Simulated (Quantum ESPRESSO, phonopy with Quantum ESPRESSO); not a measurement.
# Grüneisen parameters and expansion of ZrO2 (Fm-3m), part 7 of 9

Wanted: mode Grüneisen parameters of ZrO2 and a free-energy fit over volumes.

Quantum ESPRESSO 7.5; DFT PBE+D3(BJ), scalar-relativistic, plane waves, GBRV ultrasoft pseudopotentials.

So far. Step 14 (Phonons, V/V0 1.015): The time given is that of the 2 pw.x runs on displaced cells behind this step. Step 15 (Ground state at this cell, V/V0 0.985): The run ends at a pressure of 3.81 GPa.

The database entry behind the starting cell differs from later determinations by our own check (about 0.5 % short), so it need not match the best structure at ambient conditions.

### Step 16. Ph0.985 field d3hess

The input, d3hess.in:

```
&INPUT
  prefix = 'x'
  outdir = './tmp'
  step   = 0.001
/
```

The run is started by

```console
> d3hess.x -in d3hess.in > d3hess.out
```

Log:

```text
[banner, memory and clock lines left out]
Program d3hess v.7.5

     ./tmp/x.save/

     IMPORTANT: XC functional enforced from input :
     Exchange-correlation= PBE
                           (   1   4   3   4   0   0   0)
     Any further DFT definition will be discarded
     Please, verify this is what you really want

     G-vector sticks info

     Check: negative core charge=   -0.000003

     negative rho (up, down):  6.567E-02 0.000E+00

     Differentiation step:           0.001000000000
     DFT-D3 version:    4
     DFT-D3 threebody: F
[...]
|H(unit cell)| =   1.2624262694471620E-007
     Displacement step:    3   3  -1

 |G(force)| =   1.3427518369714985E-002  supercell gradient
 |G(force)| =   5.9561309121210285E-008  supercell gradient for atoms in the unit cell
 |G(force)| =   5.9561309121210285E-008  unit cell gradient
     Displacement step:    3   3   1

 |G(force)| =   1.3427392700900173E-002  supercell gradient
 |G(force)| =   7.3811841321755873E-008  supercell gradient for atoms in the unit cell
 |G(force)| =   7.3811841321755873E-008  unit cell gradient
 |H(unit cell)| =   1.2624262694947922E-007

     Writing Hessian on file: ./tmp/x.hess

Note: The following floating-point exceptions are signalling: IEEE_UNDERFLOW_FLAG
```

It took 2.7 s on 1 thread of Arm Neoverse V2, shared host.

### Step 17. Born charges and dielectric tensor

In a polar crystal the Born charges and ε∞ give the long-range dipole term that a finite supercell misses. They are those of this k-mesh and were not tested on a denser one; where the gap is small they converge slowly, and the LO modes with them.

The input, ph.in:

```
phonons
&INPUTPH
  prefix = 'x'
  outdir = './tmp'
  fildyn = 'x.dyn'
  tr2_ph = 1.0d-18
  epsil  = .true.
/
0.000000000 0.000000000 0.000000000
```

The input, scf.in:

```
&CONTROL
  calculation = 'scf'
  prefix      = 'x'
  outdir      = './tmp'
  pseudo_dir  = './pseudo'
  tprnfor     = .true.
  tstress     = .true.
/
&SYSTEM
  ibrav           = 0
  nat             = 3
  ntyp            = 2
  ecutwfc         = 45.0
  ecutrho         = 270.0
  occupations     = 'fixed'
  nbnd            = 14
  vdw_corr        = 'grimme-d3'
  dftd3_version   = 4
  dftd3_threebody = .false.
/
&ELECTRONS
  conv_thr         = 1.0d-12
  mixing_beta      = 0.7
  electron_maxstep = 100
/
ATOMIC_SPECIES
 Zr     91.2240  Zr.upf
 O      15.9990  O.upf
CELL_PARAMETERS angstrom
     0.000000000    2.531259057    2.531259057
     2.531259057    0.000000000    2.531259057
     2.531259057    2.531259057    0.000000000
ATOMIC_POSITIONS crystal
 Zr     0.000000000   0.000000000   0.000000000
 O      0.250000000   0.250000000   0.250000000
 O      0.750000000   0.750000000   0.750000000
K_POINTS automatic
 8 8 8 0 0 0
```

The run is started by

```console
> OMP_NUM_THREADS=1 mpirun -n 8 ph.x -nk 8 -in ph.in > ph.out
```

Log:

```text
[banner, memory and clock lines left out]
Program PHONON v.7.5

     ./tmp/x.save/

     IMPORTANT: XC functional enforced from input :
     Exchange-correlation= PBE
                           (   1   4   3   4   0   0   0)
     Any further DFT definition will be discarded
     Please, verify this is what you really want

     G-vector sticks info

     Check: negative core charge=   -0.000003

     negative rho (up, down):  6.567E-02 0.000E+00
     Reading collected, re-writing distributed wavefunctions in ./tmp/

     Number and degeneracy of irreps per q-point
[...]
freq (    1) =      -0.062909 [THz] =      -2.098426 [cm-1]
     freq (    2) =      -0.062909 [THz] =      -2.098426 [cm-1]
     freq (    3) =      -0.062909 [THz] =      -2.098426 [cm-1]
[...]
freq (    8) =      17.277616 [THz] =     576.319227 [cm-1]
     freq (    9) =      17.277616 [THz] =     576.319227 [cm-1]
 **************************************************************************

     Mode symmetry, O_h (m-3m)  point group:

     freq (   1-   3) =         -2.1  [cm-1]   --> T_1u G_15  G_4- I
     freq (   4-   6) =        254.5  [cm-1]   --> T_1u G_15  G_4- I
     freq (   7-   9) =        576.3  [cm-1]   --> T_2g G_25' G_5+ R
```

Run time: 50 s. Hardware: 8 MPI ranks.

ε∞:

```
5.76 0.00 0.00
0.00 5.76 0.00
0.00 0.00 5.76
```

The Born charges sum to zero within 0.0037 e; the rest is removed before use. Acoustic frequencies in this log differ from zero by the error of the sum rule, which ph.x does not impose.

### Step 18. Forces on a displaced cell

One atom (for the harmonic constants) or a pair of atoms (for the cubic ones) is moved by a few hundredths of an ångström; the forces on all atoms give a column of force constants. The threshold is tight because the forces are small.

System of this step: ZrO2. It takes space group Imm2 (No. 44, orthorhombic). Conventional cell: a = 7.159 Å, b = 10.125 Å, c = 7.159 Å, α = 90.00°, β = 90.00°, γ = 90.00°. Zr has 8 O at 2.18 to 2.21 Å nearest. Nearest to Zr lie 8 O at 2.19 Å. Zr has 8 O at 2.19 Å nearest. Nearest to O lie 4 Zr at 2.18 to 2.19 Å. Farther neighbours and most contacts between anions are not listed.

The input, disp-00001.in:

```
&CONTROL
  calculation = 'scf'
  prefix      = 'x'
  outdir      = './tmp'
  pseudo_dir  = './pseudo'
  tprnfor     = .true.
  disk_io     = 'none'
/
&SYSTEM
  ibrav           = 0
  nat             = 24
  ntyp            = 2
  ecutwfc         = 45.0
  ecutrho         = 270.0
  occupations     = 'fixed'
  nbnd            = 98
  vdw_corr        = 'grimme-d3'
  dftd3_version   = 4
  dftd3_threebody = .false.
/
&ELECTRONS
  conv_thr         = 1.0d-11
  mixing_beta      = 0.7
  electron_maxstep = 100
/
ATOMIC_SPECIES
 Zr     91.2240  Zr.upf
 O      15.9990  O.upf
CELL_PARAMETERS angstrom
     0.000000000    5.062518115    5.062518115
     5.062518115    0.000000000    5.062518115
     5.062518115    5.062518115    0.000000000
ATOMIC_POSITIONS crystal
 Zr     0.002793498   0.000000000   0.000000000
 Zr     0.500000000   0.000000000   0.000000000
 Zr     0.000000000   0.500000000   0.000000000
 Zr     0.500000000   0.500000000   0.000000000
 Zr     0.000000000   0.000000000   0.500000000
 Zr     0.500000000   0.000000000   0.500000000
 Zr     0.000000000   0.500000000   0.500000000
 Zr     0.500000000   0.500000000   0.500000000
 O      0.125000000   0.125000000   0.125000000
 O      0.625000000   0.125000000   0.125000000
 O      0.125000000   0.625000000   0.125000000
 O      0.625000000   0.625000000   0.125000000
 O      0.125000000   0.125000000   0.625000000
 O      0.625000000   0.125000000   0.625000000
 O      0.125000000   0.625000000   0.625000000
 O      0.625000000   0.625000000   0.625000000
 O      0.375000000   0.375000000   0.375000000
 O      0.875000000   0.375000000   0.375000000
 O      0.375000000   0.875000000   0.375000000
 O      0.875000000   0.875000000   0.375000000
 O      0.375000000   0.375000000   0.875000000
 O      0.875000000   0.375000000   0.875000000
 O      0.375000000   0.875000000   0.875000000
 O      0.875000000   0.875000000   0.875000000
K_POINTS automatic
 3 3 3 0 0 0
```

The run is started by

```console
> OMP_NUM_THREADS=1 mpirun -n 4 pw.x -nk 4 -in disp-00001.in > disp-00001.out
```

Log:

```text
[banner, memory and clock lines left out]
Program PWSCF v.7.5

     Message from routine setup:
     using ibrav=0 with symmetry is DISCOURAGED, use correct ibrav instead

     G-vector sticks info

     bravais-lattice index     =            0
     lattice parameter (alat)  =      13.5295  a.u.
     unit-cell volume          =    1751.1622 (a.u.)^3
     number of atoms/cell      =           24
     number of atomic types    =            2
     number of electrons       =       192.00
[...]
atom    1 type  1   force =     0.00000000   -0.00808672   -0.00808672
     atom    2 type  1   force =    -0.00000000    0.00498854    0.00498854
     atom    3 type  1   force =     0.00244621   -0.00250382    0.00254164
[...]
atom   23 type  2   force =     0.00026753    0.00054196    0.00054196
     atom   24 type  2   force =    -0.00042655    0.00035953    0.00035953

     Total force =     0.016319     Total SCF correction =     0.000006
     Message from routine punch:
     Nothing written, as per user request (disk_io='none')
[key lines of the parts left out:]
!    total energy              =   -1314.08209254 Ry
convergence has been achieved in  17 iterations
```

Wall time 1.8 min (4 MPI ranks); 7.4 min of CPU time.

### Step 19. Lattice dynamics at this volume, V/V0 0.985

This step: DFT PBE+D3(BJ), scalar-relativistic, plane waves, GBRV ultrasoft pseudopotentials (phonopy with Quantum ESPRESSO 4.10.0 / 7.5).

The job ended after 2.7 min (8 threads).

Phonopy, LO-TO term from ph.x's tensors. The phonon branches at the labelled points (cm⁻¹):

| point | branch 1 | branch 2 | branch 3 | branch 4 | branch 5 | branch 6 | branch 7 | branch 8 | branch 9 |
| --- | --- | --- | --- | --- | --- | --- | --- | --- | --- |
| Γ | 0 | 0 | 0 | 255 | 255 | 576 | 576 | 576 | 658 |
| halfway | 99 | 99 | 260 | 287 | 287 | 393 | 575 | 575 | 675 |
| X | -201 | 132 | 132 | 308 | 308 | 356 | 561 | 561 | 690 |
| halfway | -168 | 133 | 155 | 316 | 316 | 346 | 557 | 564 | 681 |
| U | 50 | 136 | 201 | 299 | 342 | 356 | 543 | 574 | 659 |
| jump to K | 51 | 136 | 201 | 299 | 342 | 356 | 543 | 574 | 659 |
| halfway | 128 | 130 | 221 | 275 | 407 | 487 | 494 | 589 | 625 |
| Γ | 0 | 0 | 0 | 255 | 255 | 576 | 576 | 576 | 658 |
| halfway | 109 | 109 | 188 | 339 | 339 | 540 | 540 | 544 | 625 |
| L | 122 | 122 | 265 | 404 | 404 | 510 | 510 | 511 | 589 |
| halfway | 131 | 202 | 257 | 303 | 313 | 450 | 497 | 604 | 611 |
| W | 137 | 180 | 192 | 258 | 258 | 467 | 467 | 628 | 631 |
| halfway | -130 | 134 | 176 | 280 | 325 | 370 | 538 | 582 | 672 |
| X | -201 | 132 | 132 | 308 | 308 | 356 | 561 | 561 | 690 |

The phonon branches as a text plot (rows in cm⁻¹):

```
    671 |******************          ****                   *****
    634 |                  ***  *****    ****          *****
    597 |                  ********          ***********    **
    560 |******************        **********     ***         ***
    523 |  **              *     **         **********      **
    485 |    *              **  *                 **  ******
    448 |                     **                    ****** *
    411 |     **            **  *               ****        *
    374 |            *    **                 ***    *        *
    337 |         *** *****      **         *        *       ****
    300 |     *************        **      *          *     * ***
    263 |*******           ****************    ************* *
    226 |                  ******            **        **  **
    189 |    *           ***     **         *        **  **  *
    152 |  **     *   **********           *        *  **********
    114 |     *********         *****    ** ***********        **
     77 | ****                     ***   ***                *
     40 | *               *          *  *
      3 |*                            **
    -34 |
    -71 |                *
   -108 |
   -145 |          **   *                                    **
   -182 |            ***                                       **
         Γ           X  U|K            Γ         L        W     X
```

The lowest frequency on the path is -201 cm⁻¹, so the cell is unstable here and gives no valid free energy. The highest zone-centre mode (no LO–TO term) moved by +2.3 % for a volume change of -1.5 %.

The time given is that of the 2 pw.x runs on displaced cells behind this step.

### Step 20. Ground state at this cell, V/V0 1.03

A tight ground state at this cell gives the energy of this member; its pressure is the stress at this cutoff, which can carry an offset from the finite basis.

This step: DFT PBE+D3(BJ), scalar-relativistic, plane waves, GBRV ultrasoft pseudopotentials (Quantum ESPRESSO 7.5).

System of this step: ZrO2. The structure is cubic, space group Fm-3m (No. 225). Conventional cell: a = 5.138 Å, b = 5.138 Å, c = 5.138 Å, α = 90.00°, β = 90.00°, γ = 90.00°. Nearest to Zr lie 8 O at 2.23 Å. Nearest to O lie 4 Zr at 2.23 Å. Farther neighbours and most contacts between anions are not listed.

Edit scf.in of step 17 so:

```diff
@@ -29,5 +29,5 @@
 CELL_PARAMETERS angstrom
-     0.000000000    2.531259057    2.531259057
-     2.531259057    0.000000000    2.531259057
-     2.531259057    2.531259057    0.000000000
+     0.000000000    2.569233598    2.569233598
+     2.569233598    0.000000000    2.569233598
+     2.569233598    2.569233598    0.000000000
 ATOMIC_POSITIONS crystal
```

The run is started by

```console
> OMP_NUM_THREADS=1 mpirun -n 8 pw.x -nk 8 -in scf.in > scf.out
```

Log:

```text
[banner, memory and clock lines left out]
Program PWSCF v.7.5

     Message from routine setup:
     using ibrav=0 with symmetry is DISCOURAGED, use correct ibrav instead

     G-vector sticks info

     bravais-lattice index     =            0
     lattice parameter (alat)  =       6.8662  a.u.
     unit-cell volume          =     228.8956 (a.u.)^3
     number of atoms/cell      =            3
     number of atomic types    =            2
     number of electrons       =        24.00
[...]
atom    3 type  2   force =    -0.00000000    0.00000000    0.00000000

     Total force =     0.000000     Total SCF correction =     0.000000

     Computing stress (Cartesian axis) and pressure

     negative rho (up, down):  6.599E-02 0.000E+00
          total   stress  (Ry/bohr**3)                   (kbar)     P=      -68.10
[...]
0.00000000  -0.00046295  -0.00000000            0.00      -68.10       -0.00
   0.00000000  -0.00000000  -0.00046295            0.00       -0.00      -68.10

     XML data file, charge density, pseudopotentials, collected wavefunctions
[key lines of the parts left out:]
!    total energy              =    -164.25921355 Ry
convergence has been achieved in  15 iterations
```

The job ended after 3.1 s (8 MPI ranks; 24 s of CPU time).

The run ends at a pressure of -6.81 GPa.

### Step 21. Ph1.030 field d3hess

d3hess.in is that of step 16.

The run is started by

```console
> d3hess.x -in d3hess.in > d3hess.out
```

Log:

```text
[banner, memory and clock lines left out]
Program d3hess v.7.5

     ./tmp/x.save/

     IMPORTANT: XC functional enforced from input :
     Exchange-correlation= PBE
                           (   1   4   3   4   0   0   0)
     Any further DFT definition will be discarded
     Please, verify this is what you really want

     G-vector sticks info

     Check: negative core charge=   -0.000003

     negative rho (up, down):  6.599E-02 0.000E+00

     Differentiation step:           0.001000000000
     DFT-D3 version:    4
     DFT-D3 threebody: F
[...]
|H(unit cell)| =   1.4143660617397982E-007
     Displacement step:    3   3  -1

 |G(force)| =   1.2758075436324267E-002  supercell gradient
 |G(force)| =   6.7399292523276408E-008  supercell gradient for atoms in the unit cell
 |G(force)| =   6.7399292523276408E-008  unit cell gradient
     Displacement step:    3   3   1

 |G(force)| =   1.2757929018265403E-002  supercell gradient
 |G(force)| =   8.0686292787844732E-008  supercell gradient for atoms in the unit cell
 |G(force)| =   8.0686292787844732E-008  unit cell gradient
 |H(unit cell)| =   1.4143660617600047E-007

     Writing Hessian on file: ./tmp/x.hess

Note: The following floating-point exceptions are signalling: IEEE_UNDERFLOW_FLAG
```

Wall time 2.5 s (1 thread).

### Step 22. Born charges and dielectric tensor

In a polar crystal the Born charges and ε∞ give the long-range dipole term that a finite supercell misses. They are those of this k-mesh and were not tested on a denser one; where the gap is small they converge slowly, and the LO modes with them.

ph.in is that of step 17.

scf.in is that of step 20.

The run is started by

```console
> OMP_NUM_THREADS=1 mpirun -n 8 ph.x -nk 8 -in ph.in > ph.out
```

Log:

```text
[banner, memory and clock lines left out]
Program PHONON v.7.5

     ./tmp/x.save/

     IMPORTANT: XC functional enforced from input :
     Exchange-correlation= PBE
                           (   1   4   3   4   0   0   0)
     Any further DFT definition will be discarded
     Please, verify this is what you really want

     G-vector sticks info

     Check: negative core charge=   -0.000003

     negative rho (up, down):  6.599E-02 0.000E+00
     Reading collected, re-writing distributed wavefunctions in ./tmp/

     Number and degeneracy of irreps per q-point
[...]
freq (    1) =      -0.092969 [THz] =      -3.101111 [cm-1]
     freq (    2) =      -0.092969 [THz] =      -3.101111 [cm-1]
     freq (    3) =      -0.092969 [THz] =      -3.101111 [cm-1]
[...]
freq (    8) =      16.161899 [THz] =     539.102931 [cm-1]
     freq (    9) =      16.161899 [THz] =     539.102931 [cm-1]
 **************************************************************************

     Mode symmetry, O_h (m-3m)  point group:

     freq (   1-   3) =         -3.1  [cm-1]   --> T_1u G_15  G_4- I
     freq (   4-   6) =        203.0  [cm-1]   --> T_1u G_15  G_4- I
     freq (   7-   9) =        539.1  [cm-1]   --> T_2g G_25' G_5+ R
```

Elapsed: 51 s, on 8 MPI ranks.

ε∞:

```
5.83 0.00 0.00
0.00 5.83 0.00
0.00 0.00 5.83
```

The Born charges sum to zero within 0.0038 e; the rest is removed before use. Acoustic frequencies in this log differ from zero by the error of the sum rule, which ph.x does not impose.

### Step 23. A displaced supercell

One atom (for the harmonic constants) or a pair of atoms (for the cubic ones) is moved by a few hundredths of an ångström; the forces on all atoms give a column of force constants. The threshold is tight because the forces are small.

System of this step: ZrO2. Symmetry: Imm2, No. 44, orthorhombic system. Conventional cell: a = 7.267 Å, b = 10.277 Å, c = 7.267 Å, α = 90.00°, β = 90.00°, γ = 90.00°. Nearest to Zr lie 8 O at 2.21 to 2.24 Å. Nearest to Zr lie 8 O at 2.23 Å. Zr has 8 O at 2.23 Å nearest. Nearest to O lie 4 Zr at 2.21 to 2.23 Å. Farther neighbours and most contacts between anions are not listed.

Edit disp-00001.in of step 18 so:

```diff
@@ -29,7 +29,7 @@
 CELL_PARAMETERS angstrom
-     0.000000000    5.062518115    5.062518115
-     5.062518115    0.000000000    5.062518115
-     5.062518115    5.062518115    0.000000000
+     0.000000000    5.138467196    5.138467196
+     5.138467196    0.000000000    5.138467196
+     5.138467196    5.138467196    0.000000000
 ATOMIC_POSITIONS crystal
- Zr     0.002793498   0.000000000   0.000000000
+ Zr     0.002752209   0.000000000   0.000000000
  Zr     0.500000000   0.000000000   0.000000000
```

The run is started by

```console
> OMP_NUM_THREADS=1 mpirun -n 4 pw.x -nk 4 -in disp-00001.in > disp-00001.out
```

Log:

```text
[banner, memory and clock lines left out]
Program PWSCF v.7.5

     Message from routine setup:
     using ibrav=0 with symmetry is DISCOURAGED, use correct ibrav instead

     G-vector sticks info

     bravais-lattice index     =            0
     lattice parameter (alat)  =      13.7324  a.u.
     unit-cell volume          =    1831.1645 (a.u.)^3
     number of atoms/cell      =           24
     number of atomic types    =            2
     number of electrons       =       192.00
[...]
atom    1 type  1   force =    -0.00000000   -0.00660500   -0.00660500
     atom    2 type  1   force =     0.00000000    0.00468964    0.00468964
     atom    3 type  1   force =     0.00229574   -0.00238388    0.00239335
[...]
atom   23 type  2   force =     0.00062239    0.00020585    0.00020585
     atom   24 type  2   force =    -0.00075097    0.00004850    0.00004850

     Total force =     0.014444     Total SCF correction =     0.000007
     Message from routine punch:
     Nothing written, as per user request (disk_io='none')
[key lines of the parts left out:]
!    total energy              =   -1314.07352352 Ry
convergence has been achieved in  17 iterations
```

It took 1.9 min on 4 MPI ranks; 7.5 min of CPU time.

### Step 24. Lattice dynamics at this volume, V/V0 1.03

This step: DFT PBE+D3(BJ), scalar-relativistic, plane waves, GBRV ultrasoft pseudopotentials (phonopy with Quantum ESPRESSO 4.10.0 / 7.5).

Elapsed: 3 min, on 8 threads; 19 min of CPU time.

The lowest frequency on the path is -229 cm⁻¹, so the cell is unstable here and gives no valid free energy. The highest zone-centre mode (no LO–TO term) moved by -4.3 % for a volume change of +3.0 %.

The time given is that of the 2 pw.x runs on displaced cells behind this step.

(Part 7 of 9 ends here.)

[Logs are printed without paths, hosts, clocks, repeated set-up lines and the standing remarks that a program may print on its own settings, such as how far it seeks lower states.]

[Hosts, paths, dates, database ids (printed as entryN), source tags and the programs' standing remarks are cut or masked in the printed files.]

[A step with changed settings may run another functional than the one named; its input shows which.]

[Of the runs on displaced cells, only some may be shown.]
